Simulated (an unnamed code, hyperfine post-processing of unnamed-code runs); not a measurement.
# Fermi-contact shifts in LiMnP2O7, part 2 of 2

Aim: the shifts that the unpaired electrons of Mn give to the NMR lines of 7Li, 31P and 17O in LiMnP2O7 at 340 K.

DFT, PBEsol+U, plane-wave PAW, default files, collinear spin, scalar-relativistic.

So far. Step 2 (The ferromagnetic state): Spin density in the bc plane at fractional x = 0.205, with atoms of Mn and P and O and Li within 0.2 Å of it.

## 3. One ion reversed at a time

Above the ordering point the moments are not free: their couplings set the Weiss constant, which scales every shift. Reversing one ion measures these couplings, and shows at once how much of each shift that ion sends.

The input, input.yaml:

```yaml
crystal:
  lattice:
    - [4.7267, 0.0, 0.0]
    - [0.0, 8.1616, 0.0]
    - [-2.3261868716, 0.0, 6.604094024]
  atoms:
    - { symbol: Mn, position: [0.7864951497, 0.2566405218, 0.7723670309], spin: -3.3 }
    - { symbol: Mn, position: [0.2135048503, 0.7566405218, 0.2276329691], spin: 3.3 }
    - { symbol: P, position: [0.5969811379, 0.935765818, -0.0125818006] }
    - { symbol: P, position: [0.4030188621, 0.435765818, 1.0125818006] }
    - { symbol: P, position: [0.2046828771, 0.0464858201, 0.5923758981] }
    - { symbol: P, position: [0.7953171229, 0.5464858201, 0.4076241019] }
    - { symbol: O, position: [0.389032586, 0.2027561817, 0.601279153] }
    - { symbol: O, position: [0.610967414, 0.7027561817, 0.398720847] }
    - { symbol: O, position: [0.1269227797, 0.9645161036, 0.3884478843] }
    - { symbol: O, position: [0.8730772203, 0.4645161036, 0.6115521157] }
    - { symbol: O, position: [0.9238825242, 0.0814707072, 0.6482938405] }
    - { symbol: O, position: [0.0761174758, 0.5814707072, 0.3517061595] }
    - { symbol: O, position: [0.7549346076, 0.099321237, 0.0134605112] }
    - { symbol: O, position: [0.2450653924, 0.599321237, 0.9865394888] }
    - { symbol: O, position: [0.3780362486, 0.9321308744, 0.1075843731] }
    - { symbol: O, position: [0.6219637514, 0.4321308744, 0.8924156269] }
    - { symbol: O, position: [0.807460508, 0.7870934744, 0.0252917063] }
    - { symbol: O, position: [0.192539492, 0.2870934744, 0.9747082937] }
    - { symbol: O, position: [0.4010505237, 0.9124860734, 0.7518917041] }
    - { symbol: O, position: [0.5989494763, 0.4124860734, 0.2481082959] }
    - { symbol: Li, position: [0.1755724435, 0.1202331883, 0.1792775384] }
    - { symbol: Li, position: [0.8244275565, 0.6202331883, 0.8207224616] }
magnetization:
  spin_polarized: true
kpoints:
  mp_grid: { grid: [5, 3, 3] }
scf:
  lower_state_search: "off"
  occupations: { method: fermi_dirac, width: 0.02 }
hamiltonian:
  xc: pbesol
  hubbard: [{ species: Mn, l: d, u_eff: 3.9 }]
output:
  efg:
    contact_densities: true
    quadrupole_moments_barn: { Mn: 0.33, O: -0.02558, Li: -0.0401 }
  forces: false
```

The run is started by

```bash
dft run input.yaml --threads 4 --pin off --max-ram 16384MiB --backend cpu --events-out ev --progress --plain --runs-dir out
```

The log of the run:

```text
[a pick of lines, long numbers rounded; other set-up, energy and force rows are left out]
[...]
atom   1  Mn V_zz =    -5.223279   η = 0.1345   by run symmetry: allowed   C_q = -41.6784 MHz
[...]
atom   2  Mn V_zz =    -5.222784   η = 0.1345   by run symmetry: allowed   C_q = -41.6745 MHz
[...]
atom   3  P  V_zz =    +4.713910   η = 0.3956   by run symmetry: allowed
[...]
atom   4  P  V_zz =    +4.713919   η = 0.3956   by run symmetry: allowed
[...]
atom   5  P  V_zz =    +5.118271   η = 0.4421   by run symmetry: allowed
[...]
atom   6  P  V_zz =    +5.118293   η = 0.4421   by run symmetry: allowed
[...]
atom   7  O  V_zz =    +9.810550   η = 0.6961   by run symmetry: allowed   C_q = -6.0680 MHz
[...]
atom   8  O  V_zz =    +9.810511   η = 0.6961   by run symmetry: allowed   C_q = -6.0680 MHz
[...]
atom   9  O  V_zz =    +9.017462   η = 0.3046   by run symmetry: allowed   C_q = -5.5775 MHz
[...]
atom  12  O  V_zz =   +10.275163   η = 0.3360   by run symmetry: allowed   C_q = -6.3554 MHz
[...]
atom  13  O  V_zz =    +8.486975   η = 0.2686   by run symmetry: allowed   C_q = -5.2494 MHz
[...]
atom  14  O  V_zz =    +8.486973   η = 0.2686   by run symmetry: allowed   C_q = -5.2494 MHz
[...]
atom  15  O  V_zz =    +9.871344   η = 0.5084   by run symmetry: allowed   C_q = -6.1056 MHz
[...]
atom  16  O  V_zz =    +9.871375   η = 0.5083   by run symmetry: allowed   C_q = -6.1057 MHz
[...]
atom  17  O  V_zz =    +9.481511   η = 0.5872   by run symmetry: allowed   C_q = -5.8645 MHz
[...]
atom  18  O  V_zz =    +9.481536   η = 0.5872   by run symmetry: allowed   C_q = -5.8645 MHz
[...]
atom  19  O  V_zz =   +12.628184   η = 0.5359   by run symmetry: allowed   C_q = -7.8108 MHz
[...]
atom  20  O  V_zz =   +12.628182   η = 0.5359   by run symmetry: allowed   C_q = -7.8108 MHz
[...]
atom  21  Li V_zz =    +0.157339   η = 0.6186   by run symmetry: allowed   C_q = -0.1526 MHz
[...]
atom  22  Li V_zz =    +0.157339   η = 0.6186   by run symmetry: allowed   C_q = -0.1526 MHz
[...]
Occupation matrices written to <dir>
```

The job ended after 30 s (4 threads of Intel Xeon Platinum 8375C at 2.90GHz (Ice Lake), shared host; peak memory 1.6 GiB; 1.9 min of CPU time).

The parallel state has -18964.5017 eV at zero smearing. Each flip reverses one ion with all its periodic images. It gives an energy and, by half the change of the contact field, the share of that set of ions in each shift at 340 K (ppm; atoms of one site can get unlike shares):

```csv
atom reversed,energy (eV),change (meV),Li,P(1),P(2),O(1),O(2),O(3),O(4)
Mn1,-18964.4868,14.8,103 / 140,2720 / 5570,6210 / 7490,811 / 1590,741 / 21800,-845 / 883,232 / 19100
```

In mean-field theory Θ = ΔE (S + 1) / (6 S k_B): Θ = 43 K. Couplings between an ion and its own images are missing, and in this cell images lie no farther than 1.2 times the shortest distance between magnetic ions, so couplings that may matter are lost and this Θ is not relied on. Θ = 0 is used for the shifts.

## 4. The ladder of functionals

Spin transfer to the ligands hangs on how far the functional delocalises the open shell, so other levels show how much the fields depend on it.

Contact fields (T) with all moments parallel; times on 4 threads of Intel Xeon Platinum 8375C at 2.90GHz (Ice Lake), shared host. Each level takes the cutoff that its files ask for.

```csv
level,moment (μB),time,Li,P(1),P(2),O(1),O(2),O(3)
PBEsol +U Mn 3.9 eV,8.00,33 s,0.0614,2.10,3.47,0.607,5.70,0.00965
r2SCAN +U Mn 2.5 eV,8.00,54 s,0.0524,2.11,3.48,1.06,6.39,0.426
PBEsol +U Mn 3 eV,8.00,22 s,0.0657,2.19,3.62,0.788,6.01,0.221
```

## 5. From fields to shifts

The shift is δ = B · g μB (S + 1) / (3 k_B (T − Θ)) with g = 2; at 340 K and Θ = 0 K one tesla gives 3951 ppm. The anisotropy is a sum over point dipoles on the Mn ions, scaled alike; on atoms bound to Mn, spin in their own p shell adds an anisotropy that this leaves out.

```csv
site,nucleus,δ_iso (ppm),with the calculated Θ,reduced anisotropy (ppm),asymmetry
Li,7Li,243,278,1040,0.79
P(1),31P,8290,9490,-1100,0.59
P(2),31P,13700,15700,-1010,0.47
O(1),17O,2400,2750,4020,0.15
O(2),17O,22500,25800,2910,0.12
O(3),17O,38,44,4170,0.09
O(4),17O,19300,22100,2900,0.21
O(5),17O,613,702,3860,0.19
O(6),17O,2080,2390,3420,0.10
O(7),17O,579,663,-362,0.43
```

The reduced anisotropy is δ_zz − δ_iso, with zz the principal value farthest from δ_iso. The Weiss constant adds its own doubt: exchange couplings from semilocal functionals with a U can miss even their sign, and a Θ lower by 100 K would lower every shift by 23 %.

7Li MAS at 9.4 T (155.6 MHz), 30 kHz, 340 K; contact and dipolar shift alone, no orbital or quadrupolar part; lines under 1.5 % of the strongest are left out. Lines of the NMR spectrum (strongest = 100):

```csv
position (ppm),label,intensity
-914.4,Li -6,3.6
-721.5,Li -5,13
-528.7,Li -4,37
-335.8,Li -3,66
-143.0,Li -2,83
49.9,Li -1,89
242.8,Li centre,100
435.6,Li +1,66
628.5,Li +2,48
821.3,Li +3,68
1014.2,Li +4,42
1207.1,Li +5,20
1399.9,Li +6,6.6
1592.8,Li +7,1.8
```

31P MAS at 9.4 T (162.2 MHz), 30 kHz, 340 K; contact and dipolar shift alone, no orbital or quadrupolar part; lines under 1.5 % of the strongest are left out. NMR lines, with heights relative to the strongest:

```csv
position (ppm),label,intensity
6998.0,P(1) -7,2.9
7183.0,P(1) -6,8.9
7368.0,P(1) -5,22
7553.0,P(1) -4,37
7738.0,P(1) -3,48
7923.0,P(1) -2,29
8108.0,P(1) -1,43
8293.0,P(1) centre,66
8478.0,P(1) +1,68
8663.0,P(1) +2,82
8848.0,P(1) +3,55
9032.9,P(1) +4,29
9217.9,P(1) +5,10
9402.9,P(1) +6,2.6
12407.4,P(2) -7,1.6
12592.4,P(2) -6,5.5
12777.4,P(2) -5,16
12962.4,P(2) -4,33
13147.4,P(2) -3,49
13332.4,P(2) -2,43
13517.4,P(2) -1,33
13702.4,P(2) centre,67
13887.4,P(2) +1,85
14072.4,P(2) +2,100
14257.4,P(2) +3,48
14442.4,P(2) +4,17
14627.4,P(2) +5,4.5
```

## 6. Summary of results

```json
{
  "spin of Mn": "2.00",
  "Weiss constant, mean field (rough, not used)": "43 K",
  "7Li contact shift at 340 K, Θ = 0 K": "243 ppm",
  "31P contact shift at 340 K, Θ = 0 K": "8290, 13700 ppm",
  "17O contact shift at 340 K, Θ = 0 K": "2400, 22500, 38, 19300, 613, 2080, 579 ppm"
}
```

In words: At 340 K the Mn moments shift 7Li on Li by 243 ppm, 31P on P(1) by 8290 ppm, 31P on P(2) by 13700 ppm, 17O on O(1) by 2400 ppm, 17O on O(2) by 22500 ppm and 17O on O(3) by 38 ppm, scaled with a pure Curie law. No measured Weiss constant is at hand, and the one from single flips is too rough to scale with, so the shifts are given for a pure Curie law; each 30 K of Θ would move them by about 9 %. The calculated Θ of 43 K would multiply them by 1.14. Over the levels shown that keep the moment, the field at Li runs from 0.0524 T (r2SCAN +U Mn 2.5 eV) to 0.0657 T (PBEsol +U Mn 3 eV). 1 further run of this session (trial settings, or flips that did not finish) is not shown. All this holds only well above the ordering temperature and the strongest exchange, neither of which is computed. The orbital (chemical) shift and the pseudocontact shift from g anisotropy are not included. For anions bound to the magnetic ion the point-dipole anisotropy lacks the spin in their own p orbitals, and their lines are broad and relax fast. On O(1), O(3), O(5) and O(6) total and valence fields differ by over a quarter of the total (by up to 27 times the total); that core part hangs on the functional and on the program's treatment of the cores, and where it exceeds the total neither size nor sign of the shift is settled. The dipole sum is for a spherical crystallite; bulk susceptibility, which broadens real lines, and quadrupolar couplings are left out.

[Logs are printed without paths, hosts, clocks, repeated set-up lines and the standing remarks that a program may print on its own settings, such as how far it seeks lower states.]

[Hosts, paths, dates, database ids (printed as entryN), source tags and the programs' standing remarks are cut or masked in the printed files.]
